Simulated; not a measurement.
# Bands by layer and vacuum level of monolayer T-HfS2, part 2 of 2

How far below the vacuum do the levels of monolayer T-HfS2 lie, and where along the normal do they sit? Spin–orbit coupling is left out of the bands unless a step names it.

DFT, PBEsol, plane-wave PAW, default files, scalar-relativistic.

So far, gap on the k-mesh (eV): step 2 (relaxing the atoms) 1.25.

### 3. Bands by layer (continued)

Regions along c: top from 10.0 to 14.4 Å, middle from 8.3 to 9.5 Å.

States with weight above 0.08 nearest the zero at K of the zone, within the window kept, -4.8 to 5.3 eV (levels that the program groups as degenerate share a row):

| E (eV) | weight, total | weight, top | weight, middle |
| --- | --- | --- | --- |
| -3.80 | 1.00 | 0.31 | 0.13 |
| -3.49 | 2.00 | 0.56 | 0.39 |
| -1.83 | 2.00 | 0.56 | 0.54 |
| -1.77 | 1.00 | 0.39 | 0.05 |
| 2.67 | 1.00 | 0.11 | 0.52 |
| 3.63 | 2.00 | 0.27 | 1.08 |

States with weight above 0.08 nearest the zero at Γ of the zone, within the window kept, -4.8 to 5.3 eV (levels that the program groups as degenerate share a row):

```
E (eV)  weight, total  weight, top  weight, middle
 -4.08           1.00         0.26            0.36
 -2.73           2.00         0.41            0.66
 -0.83           1.00         0.29            0.17
  0.00           2.00         0.74            0.11
  1.99           2.00         0.19            1.02
  2.82           1.00         0.25            0.20
```

States with weight above 0.08 nearest the zero at M of the zone, within the window kept, -4.8 to 5.3 eV (levels that the program groups as degenerate share a row):

```
E (eV)  weight, total  weight, top  weight, middle
 -4.82           1.00         0.27            0.22
 -3.04           1.00         0.34            0.14
 -2.46           1.00         0.27            0.17
 -2.28           1.00         0.28            0.28
 -1.25           1.00         0.31            0.20
 -1.09           1.00         0.34            0.11
  1.26           1.00         0.21            0.30
  4.05           1.00         0.02            0.79
  4.06           1.00         0.05            0.67
```

The largest force component on a free atom is 0.044 eV/Å, a little over the usual target of 0.03 eV/Å.

### 4. Field of 0.05 V/Å

A field of 0.05 V/Å is put across the sheet, as a gate would, with the atoms held; the dipole correction keeps the images out.

Input file input.yaml:

```yaml
crystal:
  lattice:
    - [3.6396641799, 0.0, 0.0]
    - [-1.81983209, 3.1520416411, 0.0]
    - [0.0, 0.0, 17.8588062143]
  atoms:
    - { symbol: S, position: [0.3333333333, 0.6666666667, 0.579640392] }
    - { symbol: Hf, position: [0.0, 0.0, 0.5] }
    - { symbol: S, position: [0.6666666667, 0.3333333333, 0.420359608] }
kpoints:
  mp_grid: { grid: [12, 12, 1] }
  band_path:
    path:
      - [0.3333333333333, 0.3333333333333, 0.0]
      - [0.0, 0.0, 0.0]
      - [0.5, 0.0, 0.0]
      - [0.3333333333333, 0.3333333333333, 0.0]
    npoints: 16
scf:
  occupations: { method: fermi_dirac, width: 0.02 }
  n_extra_bands: 8
hamiltonian:
  xc: pbesol
  pseudopotentials: { kind: paw }
output:
  forces: true
  write_potential: true
  volumetric_format: []
  fatbands: true
efield:
  axis: 3
  dipole_correction: true
  amplitude: 0.05
```

On the command line:

```console
$ dft run input.yaml --threads 4 --pin off --max-ram 11264MiB --backend cpu --events-out ev --progress --plain --runs-dir out
```

It took 11 s on 4 threads of Arm Neoverse V1, shared host; peak memory 0.49 GiB.

This step gave:

- free energy: -17372.5305 eV
- Fermi energy: -0.7880 eV
- symmetry operations: 6
- gap on the path: 1.262 eV
- least direct gap on the path: 1.987 eV
- valence top on path: 0 eV
- dipole of the cell along the normal: 0.015 e*A

The electronic bands at the labelled points (eV, zero at the valence-band maximum; v1 is the highest filled band, c1 the lowest empty one):

| point | v4 | v3 | v2 | v1 | c1 | c2 | c3 |
| --- | --- | --- | --- | --- | --- | --- | --- |
| K | -3.49 | -1.84 | -1.83 | -1.77 | 2.67 | 3.63 | 3.63 |
| halfway | -2.75 | -2.18 | -1.58 | -0.51 | 2.37 | 2.66 | 4.10 |
| Γ | -2.73 | -0.83 | 0.00 | 0.00 | 1.99 | 1.99 | 2.82 |
| halfway | -2.46 | -2.41 | -0.93 | -0.47 | 1.64 | 3.30 | 3.70 |
| M | -2.46 | -2.28 | -1.25 | -1.09 | 1.26 | 4.05 | 4.06 |
| halfway | -2.45 | -2.24 | -1.88 | -1.34 | 2.08 | 3.78 | 3.90 |
| K | -3.49 | -1.84 | -1.83 | -1.77 | 2.67 | 3.63 | 3.63 |

Side by side:

```csv
quantity,this run,base run,difference
gap on the k-mesh (eV),1.2620,1.2620,-1.8e-5
```

On this path the gap is indirect, 1.26 eV, with the valence top at Γ and the conduction bottom at M. The least direct gap is 1.99 eV.

### 5. Field of 0.1 V/Å

A field of 0.1 V/Å is put across the sheet, as a gate would, with the atoms held; the dipole correction keeps the images out.

input.yaml, as its differences from that of step 4:

```diff
@@ -32,2 +32,2 @@
   dipole_correction: true
-  amplitude: 0.05
+  amplitude: 0.1
```

Wall time 14 s (4 threads); peak memory 0.48 GiB.

This step gave:

- free energy: -17372.5316 eV
- Fermi energy: -0.7883 eV
- dipole of the cell along the normal: 0.029 e*A

The electronic bands at the labelled points (eV, zero at the valence-band maximum; v1 is the highest filled band, c1 the lowest empty one):

| point | v4 | v3 | v2 | v1 | c1 | c2 | c3 |
| --- | --- | --- | --- | --- | --- | --- | --- |
| K | -3.48 | -1.85 | -1.82 | -1.77 | 2.67 | 3.63 | 3.63 |
| halfway | -2.75 | -2.18 | -1.58 | -0.51 | 2.37 | 2.66 | 4.10 |
| Γ | -2.73 | -0.83 | 0.00 | 0.00 | 1.99 | 1.99 | 2.82 |
| halfway | -2.46 | -2.41 | -0.93 | -0.47 | 1.64 | 3.30 | 3.70 |
| M | -2.46 | -2.28 | -1.25 | -1.09 | 1.26 | 4.05 | 4.06 |
| halfway | -2.45 | -2.23 | -1.88 | -1.34 | 2.08 | 3.78 | 3.90 |
| K | -3.48 | -1.85 | -1.82 | -1.77 | 2.67 | 3.63 | 3.63 |

Side by side:

```csv
quantity,this run,base run,difference
gap on the k-mesh (eV),1.2620,1.2620,1.5e-5
```

On this path the gap is indirect, 1.26 eV, with the valence top at Γ and the conduction bottom at M. The least direct gap is 1.99 eV.

### 6. Field of 0.2 V/Å

A field of 0.2 V/Å is put across the sheet, as a gate would, with the atoms held; the dipole correction keeps the images out.

input.yaml, as its differences from that of step 5:

```diff
@@ -32,2 +32,2 @@
   dipole_correction: true
-  amplitude: 0.1
+  amplitude: 0.2
```

Elapsed: 14 s, on 4 threads; peak memory 0.48 GiB; 42 s of CPU time.

This step gave:

```yaml
free_energy: -17372.5360 eV
fermi_energy: -0.7892 eV
dipole_of_the_cell_along_the_normal: 0.059 e*A
```

The electronic bands at the labelled points (eV, zero at the valence-band maximum; v1 is the highest filled band, c1 the lowest empty one):

| point | v4 | v3 | v2 | v1 | c1 | c2 | c3 |
| --- | --- | --- | --- | --- | --- | --- | --- |
| K | -3.48 | -1.86 | -1.81 | -1.77 | 2.67 | 3.63 | 3.64 |
| halfway | -2.75 | -2.18 | -1.58 | -0.51 | 2.37 | 2.66 | 4.10 |
| Γ | -2.73 | -0.83 | 0.00 | 0.00 | 1.99 | 1.99 | 2.82 |
| halfway | -2.46 | -2.41 | -0.93 | -0.47 | 1.64 | 3.30 | 3.70 |
| M | -2.46 | -2.28 | -1.25 | -1.09 | 1.26 | 4.05 | 4.06 |
| halfway | -2.45 | -2.23 | -1.88 | -1.34 | 2.08 | 3.78 | 3.90 |
| K | -3.48 | -1.86 | -1.81 | -1.77 | 2.67 | 3.63 | 3.64 |

The two runs compared:

| quantity | this run | base run | difference |
| --- | --- | --- | --- |
| gap on the k-mesh (eV) | 1.2621 | 1.2620 | 9.3e-5 |

The path shows an indirect gap of 1.26 eV (valence top at Γ, conduction bottom at M). The least direct gap is 1.99 eV.

### 7. Field of 0.3 V/Å

A field of 0.3 V/Å is put across the sheet, as a gate would, with the atoms held; the dipole correction keeps the images out.

input.yaml, as its differences from that of step 6:

```diff
@@ -32,2 +32,2 @@
   dipole_correction: true
-  amplitude: 0.2
+  amplitude: 0.3
```

The job ended after 18 s (4 threads; peak memory 0.48 GiB).

This step gave:

- free energy: -17372.5434 eV
- Fermi energy: -0.7909 eV
- dipole of the cell along the normal: 0.088 e*A

Electronic bands along the path, in eV, zero at the valence-band maximum; v1 is the highest filled band, c1 the lowest empty one:

```csv
point,v4,v3,v2,v1,c1,c2,c3
K,-3.47,-1.87,-1.79,-1.77,2.67,3.63,3.64
halfway,-2.75,-2.18,-1.58,-0.51,2.37,2.66,4.10
Γ,-2.73,-0.83,0.00,0.00,1.99,1.99,2.82
halfway,-2.46,-2.41,-0.93,-0.47,1.64,3.30,3.70
M,-2.46,-2.28,-1.25,-1.09,1.26,4.05,4.06
halfway,-2.45,-2.23,-1.88,-1.34,2.08,3.77,3.90
K,-3.47,-1.87,-1.79,-1.77,2.67,3.63,3.64
```

Side by side:

```
              quantity  this run  base run  difference
gap on the k-mesh (eV)    1.2622    1.2620      2.3e-4
```

The path shows an indirect gap of 1.26 eV (valence top at Γ, conduction bottom at M). The least direct gap is 1.99 eV.

### 8. Field of 0.4 V/Å

A field of 0.4 V/Å is put across the sheet, as a gate would, with the atoms held; the dipole correction keeps the images out.

input.yaml, as its differences from that of step 7:

```diff
@@ -32,2 +32,2 @@
   dipole_correction: true
-  amplitude: 0.3
+  amplitude: 0.4
```

It took 12 s on 4 threads; peak memory 0.48 GiB.

Numbers from this step:

```
free energy                         : -17372.5537 eV
Fermi energy                        : -0.7932 eV
dipole of the cell along the normal : 0.118 e*A
```

The electronic bands at the labelled points (eV, zero at the valence-band maximum; v1 is the highest filled band, c1 the lowest empty one):

```csv
point,v4,v3,v2,v1,c1,c2,c3
K,-3.46,-1.89,-1.78,-1.77,2.67,3.63,3.64
halfway,-2.75,-2.18,-1.58,-0.51,2.37,2.66,4.10
Γ,-2.73,-0.83,0.00,0.00,1.99,1.99,2.82
halfway,-2.46,-2.41,-0.93,-0.47,1.64,3.30,3.70
M,-2.47,-2.28,-1.25,-1.09,1.26,4.05,4.06
halfway,-2.46,-2.23,-1.88,-1.34,2.08,3.77,3.90
K,-3.46,-1.89,-1.78,-1.77,2.67,3.63,3.64
```

Side by side:

| quantity | this run | base run | difference |
| --- | --- | --- | --- |
| gap on the k-mesh (eV) | 1.2624 | 1.2620 | 4.5e-4 |

The path shows an indirect gap of 1.26 eV (valence top at Γ, conduction bottom at M). The least direct gap is 1.99 eV.

### 9. Results

| Property | Result |
| --- | --- |
| ionisation potential | 6.39 eV |
| electron affinity (Kohn–Sham) | 5.13 eV |

What this shows: The valence top of monolayer T-HfS2 lies 6.39 eV below the vacuum and the lowest empty level 5.13 eV. The gap on the path is indirect, from Γ to M. At 21.2 eV the valence spectrum has its highest listed peaks within 9.75 eV at 0.6 eV (S 3p), 1.2 eV (S 3p), 2.4 eV (Hf 5d) and 3.3 eV (S 3p). At 1486.7 eV the valence spectrum has its highest listed peak within 13 eV at 11.8 eV (Hf 4f). The shell named is the one with most of the intensity, cross sections included, not always the one with most states there. In the main run, from 1486.7 eV towards hard X-rays the S 3s share grows by 12 points, as its cross section falls more slowly with photon energy than those of the shells it gains on. With a field of 0.4 V/Å along the normal, the gap stays within 0.02 eV. The structure comes from a computed Materials Project entry, not from a measurement. The in-plane lattice is the parent's, not this functional's own, and band edges are sensitive to such strain. Semilocal functionals put filled localised shells such as Hf 4f too near the top of the filled states. Spin–orbit coupling is left out, which matters for the heavy atoms here. The affinity uses the Kohn–Sham gap, which is too small, so the true affinity is lower and the true ionisation potential usually higher.

[Logs are printed without paths, hosts, clocks, repeated set-up lines and the standing remarks that a program may print on its own settings, such as how far it seeks lower states.]

[Hosts, paths, dates, database ids (printed as entryN), source tags and the programs' standing remarks are cut or masked in the printed files.]

[Maps of the electrostatic potential energy from the program leave out the sawtooth potential of an applied field or a dipole correction, so their vacuum need not be flat; work functions include it.]
